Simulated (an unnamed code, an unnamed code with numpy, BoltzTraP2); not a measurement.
# Band extrema and thermoelectric coefficients of CrO3, part 4 of 5

Aim: where do the bands of CrO3 have their extrema, how heavy are electrons and holes, and what Seebeck coefficient follows?

unnamed code; DFT PBEsol, scalar-relativistic, plane waves, PAW.

So far. Step 6 (Bands over the whole zone): The path shows an indirect gap of 1.63 eV (valence top between T and Y, conduction bottom at Z). The least direct gap is 2.14 eV. Step 9 (Effective masses): The refined gap is 1.626 eV, within a few meV of the value on the ground-state mesh.

**10. Boltzmann transport at constant relaxation time**

The bands are interpolated by star functions and summed on a fine mesh. With rigid bands and one relaxation time τ, the Seebeck coefficient is free of τ and the conductivities scale with it.

This step: DFT PBEsol, scalar-relativistic, plane waves, PAW (unnamed code with numpy post-processing).

Numbers from this step:

```yaml
hole_density_of_states_mass_at_300_k: 6 m_e, all valleys
electron_density_of_states_mass_at_300_k: 1.77 m_e, all valleys; rough where light
gap_used: 1.626 eV
```

Rigid bands, constant relaxation time; rows that the mesh does not resolve are left out. Transport, by row, the first 40 of 48 rows:

| T (K) | doping (cm^-3, + holes) | mu - E_VBM (eV) | S x (uV/K) | S y (uV/K) | S z (uV/K) | sigma/tau x (1/(Ω m s)) | sigma/tau y (1/(Ω m s)) | sigma/tau z (1/(Ω m s)) | kappa_e/tau x (W/(m K s)) | kappa_e/tau y (W/(m K s)) | kappa_e/tau z (W/(m K s)) | S² sigma/tau x (W/(m K² s)) | S² sigma/tau y (W/(m K² s)) | S² sigma/tau z (W/(m K² s)) | R_H, B along z (cm³/C) | Lorenz number (1e-8 V²/K²) | conductivity mass (m_e) | minority/majority carriers | mean S with tau ~ 1/DOS (uV/K) |
| --- | --- | --- | --- | --- | --- | --- | --- | --- | --- | --- | --- | --- | --- | --- | --- | --- | --- | --- | --- |
| 300 | -1.00e21 | 1.78 | -80.6 | -57.9 | -58.6 | 3.34e19 | 5.88e18 | 3.91e18 | 2.32e14 | 3.62e13 | 2.48e13 | 2.17e11 | 1.97e10 | 1.34e10 | -0.00658 | 2.27 | 1.96 | 4.60e-31 | -15 |
| 300 | -3.00e20 | 1.702 | -126.6 | -109.7 | -107.2 | 1.16e19 | 2.43e18 | 1.65e18 | 7.90e13 | 1.46e13 | 9.97e12 | 1.85e11 | 2.93e10 | 1.90e10 | -0.0215 | 2.21 | 1.62 | 3.10e-29 | -57.7 |
| 300 | -1.00e20 | 1.653 | -193.3 | -179.4 | -176.4 | 4.11e18 | 9.22e17 | 6.36e17 | 2.64e13 | 5.17e12 | 3.53e12 | 1.54e11 | 2.97e10 | 1.98e10 | -0.0639 | 2.06 | 1.49 | 6.40e-28 | -125.2 |
| 300 | -3.00e19 | 1.613 | -285 | -272.2 | -269.4 | 1.27e18 | 2.91e17 | 2.02e17 | 7.81e12 | 1.57e12 | 1.07e12 | 1.03e11 | 2.16e10 | 1.47e10 | -0.212 | 1.98 | 1.44 | 1.00e-26 | -216.4 |
| 300 | -1.00e19 | 1.581 | -375.9 | -363.5 | -360.7 | 4.26e17 | 9.87e16 | 6.87e16 | 2.59e12 | 5.22e11 | 3.56e11 | 6.01e10 | 1.30e10 | 8.94e9 | -0.637 | 1.95 | 1.43 | 1.00e-25 | -307 |
| 300 | -3.00e18 | 1.549 | -478.4 | -466 | -463.3 | 1.28e17 | 2.98e16 | 2.08e16 | 7.74e11 | 1.57e11 | 1.07e11 | 2.93e10 | 6.47e9 | 4.45e9 | -2.12 | 1.94 | 1.42 | 1.20e-24 | -409.3 |
| 300 | -1.00e18 | 1.521 | -572.7 | -560.3 | -557.6 | 4.27e16 | 9.94e15 | 6.93e15 | 2.58e11 | 5.22e10 | 3.57e10 | 1.40e10 | 3.12e9 | 2.15e9 | -6.36 | 1.93 | 1.42 | 1.00e-23 | -503.5 |
| 300 | -1.00e17 | 1.461 | -770.9 | -758.6 | -755.9 | 4.27e15 | 9.95e14 | 6.94e14 | 2.58e10 | 5.22e9 | 3.57e9 | 2.54e9 | 5.72e8 | 3.96e8 | -63.6 | 1.93 | 1.42 | 1.10e-21 | -701.8 |
| 300 | 1.00e17 | 0.2123 | 887.6 | 922.1 | 923.9 | 2.45e14 | 1.28e15 | 8.47e14 | 1.01e9 | 6.46e9 | 4.36e9 | 1.93e8 | 1.09e9 | 7.23e8 | 61.8 | 1.66 | 3.57 | 1.10e-21 | 868.6 |
| 300 | 1.00e18 | 0.1528 | 689.2 | 723.7 | 725.5 | 2.45e15 | 1.28e16 | 8.47e15 | 1.01e10 | 6.46e10 | 4.36e10 | 1.16e9 | 6.68e9 | 4.46e9 | 6.18 | 1.66 | 3.57 | 1.10e-23 | 670.2 |
| 300 | 3.00e18 | 0.1243 | 594.5 | 629 | 630.9 | 7.34e15 | 3.83e16 | 2.54e16 | 3.03e10 | 1.94e11 | 1.31e11 | 2.60e9 | 1.51e10 | 1.01e10 | 2.06 | 1.67 | 3.57 | 1.20e-24 | 575.6 |
| 300 | 1.00e19 | 0.093 | 491 | 525.4 | 527.3 | 2.44e16 | 1.28e17 | 8.47e16 | 1.01e11 | 6.46e11 | 4.36e11 | 5.89e9 | 3.52e10 | 2.35e10 | 0.618 | 1.67 | 3.57 | 1.00e-25 | 472.1 |
| 300 | 3.00e19 | 0.0642 | 396.7 | 431.2 | 433 | 7.28e16 | 3.82e17 | 2.54e17 | 3.03e11 | 1.94e12 | 1.31e12 | 1.15e10 | 7.11e10 | 4.76e10 | 0.206 | 1.67 | 3.58 | 1.10e-26 | 378.4 |
| 300 | 1.00e20 | 0.0315 | 294.6 | 328.9 | 330.7 | 2.37e17 | 1.27e18 | 8.43e17 | 1.01e12 | 6.47e12 | 4.37e12 | 2.06e10 | 1.37e11 | 9.22e10 | 0.0616 | 1.68 | 3.6 | 9.70e-28 | 277.6 |
| 300 | 3.00e20 | -0.0013 | 204.2 | 238 | 239.9 | 6.71e17 | 3.77e18 | 2.51e18 | 3.00e12 | 1.95e13 | 1.32e13 | 2.80e10 | 2.13e11 | 1.44e11 | 0.0204 | 1.71 | 3.65 | 9.10e-29 | 190.8 |
| 300 | 1.00e21 | -0.047 | 114.7 | 145.2 | 147.2 | 1.87e18 | 1.21e19 | 8.11e18 | 9.69e12 | 6.54e13 | 4.44e13 | 2.46e10 | 2.55e11 | 1.76e11 | 0.0059 | 1.8 | 3.83 | 4.60e-30 | 108.3 |
| 600 | -1.00e21 | 1.754 | -141.1 | -94.6 | -97 | 3.09e19 | 4.74e18 | 3.21e18 | 3.69e14 | 3.66e13 | 2.61e13 | 6.15e11 | 4.25e10 | 3.03e10 | -0.00702 | 1.85 | 2.18 | 2.10e-15 | -62.7 |
| 600 | -3.00e20 | 1.661 | -218.4 | -180 | -180 | 1.02e19 | 1.84e18 | 1.25e18 | 1.24e14 | 1.47e13 | 1.04e13 | 4.87e11 | 5.97e10 | 4.05e10 | -0.0229 | 1.86 | 1.9 | 4.20e-14 | -128.8 |
| 600 | -1.00e20 | 1.593 | -301.8 | -266.1 | -265.4 | 3.54e18 | 6.74e17 | 4.59e17 | 4.27e13 | 5.37e12 | 3.78e12 | 3.22e11 | 4.77e10 | 3.23e10 | -0.0683 | 1.85 | 1.81 | 4.70e-13 | -211 |
| 600 | -3.00e19 | 1.526 | -401 | -366.4 | -365.4 | 1.08e18 | 2.09e17 | 1.43e17 | 1.30e13 | 1.66e12 | 1.17e12 | 1.73e11 | 2.81e10 | 1.91e10 | -0.227 | 1.84 | 1.77 | 5.60e-12 | -310 |
| 600 | -1.00e19 | 1.468 | -494.3 | -460.1 | -458.9 | 3.61e17 | 7.04e16 | 4.82e16 | 4.34e12 | 5.59e11 | 3.93e11 | 8.82e10 | 1.49e10 | 1.01e10 | -0.68 | 1.84 | 1.76 | 5.20e-11 | -403.3 |
| 600 | -3.00e18 | 1.405 | -597.6 | -563.4 | -562.3 | 1.08e17 | 2.12e16 | 1.45e16 | 1.30e12 | 1.68e11 | 1.18e11 | 3.87e10 | 6.73e9 | 4.59e9 | -2.27 | 1.84 | 1.76 | 5.80e-10 | -506.6 |
| 600 | -1.00e18 | 1.349 | -692.1 | -658 | -656.8 | 3.62e16 | 7.08e15 | 4.84e15 | 4.35e11 | 5.61e10 | 3.95e10 | 1.73e10 | 3.06e9 | 2.09e9 | -6.8 | 1.84 | 1.76 | 5.30e-9 | -601.1 |
| 600 | -1.00e17 | 1.229 | -890.5 | -856.4 | -855.2 | 3.62e15 | 7.08e14 | 4.84e14 | 4.35e10 | 5.61e9 | 3.95e9 | 2.87e9 | 5.19e8 | 3.54e8 | -68 | 1.84 | 1.76 | 5.30e-7 | -799.4 |
| 600 | 1.00e17 | 0.482 | 981.4 | 997.9 | 1001 | 1.67e14 | 1.10e15 | 7.44e14 | 1.73e9 | 8.86e9 | 6.13e9 | 1.61e8 | 1.10e9 | 7.45e8 | 57 | 1.39 | 4.2 | 5.30e-7 | 955.3 |
| 600 | 1.00e18 | 0.3629 | 783.1 | 799.5 | 802.3 | 1.67e15 | 1.10e16 | 7.44e15 | 1.72e10 | 8.86e10 | 6.13e10 | 1.02e9 | 7.03e9 | 4.79e9 | 5.7 | 1.38 | 4.2 | 5.30e-9 | 756.9 |
| 600 | 3.00e18 | 0.3061 | 688.4 | 704.8 | 707.6 | 5.01e15 | 3.30e16 | 2.23e16 | 5.16e10 | 2.66e11 | 1.84e11 | 2.37e9 | 1.64e10 | 1.12e10 | 1.9 | 1.38 | 4.2 | 5.90e-10 | 662.2 |
| 600 | 1.00e19 | 0.2437 | 584.8 | 601.1 | 603.9 | 1.67e16 | 1.10e17 | 7.44e16 | 1.72e11 | 8.86e11 | 6.13e11 | 5.70e9 | 3.97e10 | 2.71e10 | 0.57 | 1.39 | 4.21 | 5.30e-11 | 558.6 |
| 600 | 3.00e19 | 0.1866 | 490.3 | 506.5 | 509.3 | 4.99e16 | 3.30e17 | 2.23e17 | 5.16e11 | 2.66e12 | 1.84e12 | 1.20e10 | 8.46e10 | 5.78e10 | 0.19 | 1.39 | 4.21 | 5.80e-12 | 464.1 |
| 600 | 1.00e20 | 0.1233 | 387.5 | 403.1 | 405.9 | 1.65e17 | 1.10e18 | 7.41e17 | 1.72e12 | 8.85e12 | 6.12e12 | 2.47e10 | 1.78e11 | 1.22e11 | 0.0567 | 1.39 | 4.23 | 5.10e-13 | 361.1 |
| 600 | 3.00e20 | 0.0635 | 295.4 | 309.3 | 312.1 | 4.82e17 | 3.25e18 | 2.20e18 | 5.17e12 | 2.65e13 | 1.83e13 | 4.20e10 | 3.11e11 | 2.15e11 | 0.0186 | 1.4 | 4.27 | 5.40e-14 | 268.4 |
| 600 | 1.00e21 | -0.0092 | 200.7 | 208.3 | 211.1 | 1.48e18 | 1.05e19 | 7.14e18 | 1.73e13 | 8.78e13 | 6.08e13 | 5.96e10 | 4.55e11 | 3.18e11 | 0.00531 | 1.45 | 4.43 | 4.00e-15 | 170.6 |
| 900 | -1.00e21 | 1.718 | -183.3 | -117.4 | -120.7 | 2.85e19 | 3.66e18 | 2.51e18 | 4.55e14 | 2.64e13 | 1.94e13 | 9.57e11 | 5.05e10 | 3.66e10 | -0.00754 | 1.6 | 2.44 | 5.10e-10 | -108.9 |
| 900 | -3.00e20 | 1.601 | -274.2 | -216.1 | -218 | 9.13e18 | 1.36e18 | 9.28e17 | 1.46e14 | 1.01e13 | 7.39e12 | 6.86e11 | 6.34e10 | 4.41e10 | -0.0247 | 1.59 | 2.22 | 7.70e-9 | -187.8 |
| 900 | -1.00e20 | 1.508 | -363.9 | -308.2 | -309.6 | 3.11e18 | 4.84e17 | 3.31e17 | 4.97e13 | 3.65e12 | 2.65e12 | 4.12e11 | 4.60e10 | 3.17e10 | -0.0736 | 1.58 | 2.15 | 7.60e-8 | -274.6 |
| 900 | -3.00e19 | 1.412 | -465.8 | -410.9 | -412.1 | 9.42e17 | 1.49e17 | 1.02e17 | 1.50e13 | 1.13e12 | 8.19e11 | 2.04e11 | 2.51e10 | 1.73e10 | -0.245 | 1.58 | 2.13 | 8.80e-7 | -375.6 |
| 900 | -1.00e19 | 1.326 | -559.9 | -505.3 | -506.4 | 3.15e17 | 5.00e16 | 3.42e16 | 5.03e12 | 3.82e11 | 2.77e11 | 9.87e10 | 1.28e10 | 8.77e9 | -0.734 | 1.58 | 2.12 | 8.00e-6 | -469.4 |
| 900 | -3.00e18 | 1.232 | -663.4 | -608.6 | -609.7 | 9.46e16 | 1.50e16 | 1.03e16 | 1.51e12 | 1.24e11 | 8.98e10 | 4.16e10 | 5.57e9 | 3.82e9 | -2.45 | 1.6 | 2.12 | 8.90e-5 | -572.9 |
| 900 | -1.00e18 | 1.147 | -757.9 | -700.3 | -701.4 | 3.16e16 | 5.03e15 | 3.44e15 | 5.09e11 | 6.90e10 | 4.89e10 | 1.81e10 | 2.47e9 | 1.69e9 | -7.32 | 1.74 | 2.11 | 8.00e-4 | -667.2 |
| 900 | -1.00e17 | 0.974 | -943.4 | -651 | -651.2 | 3.40e15 | 6.08e14 | 4.16e14 | 1.00e11 | 2.61e11 | 1.79e11 | 3.03e9 | 2.58e8 | 1.76e8 | -60.1 | 13.6 | - | 0.069 | -844.7 |

Mean of the diagonal. Seebeck coefficient against p-type doping:

```csv
p-type doping (cm^-3),300 K (μV/K),600 K (μV/K),900 K (μV/K)
1.0e17,911,993,529
1.0e18,713,795,828
3.0e18,618,700,746
1.0e19,515,597,644
3.0e19,420,502,549
1.0e20,318,399,446
3.0e20,227,306,352
1.0e21,136,207,251
```

The density of states has structure finer than the step of the table below, so its rows give means over 0.2 eV, whole bins alone (the curve runs from -1.5 to 3.12 eV). Peaks (eV: height): -1.44: 5.59, -0.90: 4.40, -0.28: 5.48, 2.74: 13.5, 2.80: 9.70.

Density of states against energy, zero at the valence-band maximum; means over each step:

```csv
energy (eV),density of states (states/eV/cell)
-1.4,4.45
-1.2,2.36
-1.0,3.75
-0.8,2.93
-0.6,2.87
-0.4,4.53
-0.2,3.65
0.0,0.755
0.2,0
0.4,0
0.6,0
0.8,0
1.0,0
1.2,0
1.4,0
1.6,0.0718
1.8,1.00
2.0,1.71
2.2,1.30
2.4,2.45
2.6,2.18
2.8,7.93
3.0,3.72
```

Settings: bands on 16×12×12 points, 2292 star functions (5 a point), sums on 90×60×60; no shift of the gap.

The thermal density-of-states mass of electrons, 1.8 mₑ, differs from 1.6 mₑ from the curvature and the valley count: higher valleys or non-parabolic bands add states within kT.

Wall times in the study that this comes from, which may hold more runs than are used here (PBEsol, CrO3, 4 atoms), all on 2 threads of Intel Xeon 6975P-C (Granite Rapids), shared host:

| program | run | k-mesh | cutoff | dense mesh | wall time |
| --- | --- | --- | --- | --- | --- |
| unnamed code | cell relaxation | 10×6×6 | 420 eV | – | 46 s |
| unnamed code | SCF, dense-mesh levels and bands, from a saved state | 10×6×6 | 420 eV | 16×12×12 | 12 s |
| BoltzTraP2 | BoltzTraP2 interpolation and integration | – | – | 16×12×12 | 3.2 s |

(Part 4 of 5 ends here.)

[Launcher and loader lines and one remark on files are left out of these logs.]

[Logs are printed without paths, hosts, clocks, repeated set-up lines and the standing remarks that a program may print on its own settings, such as how far it seeks lower states.]

[Hosts, paths, dates, database ids (printed as entryN), source tags and the programs' standing remarks are cut or masked in the printed files.]
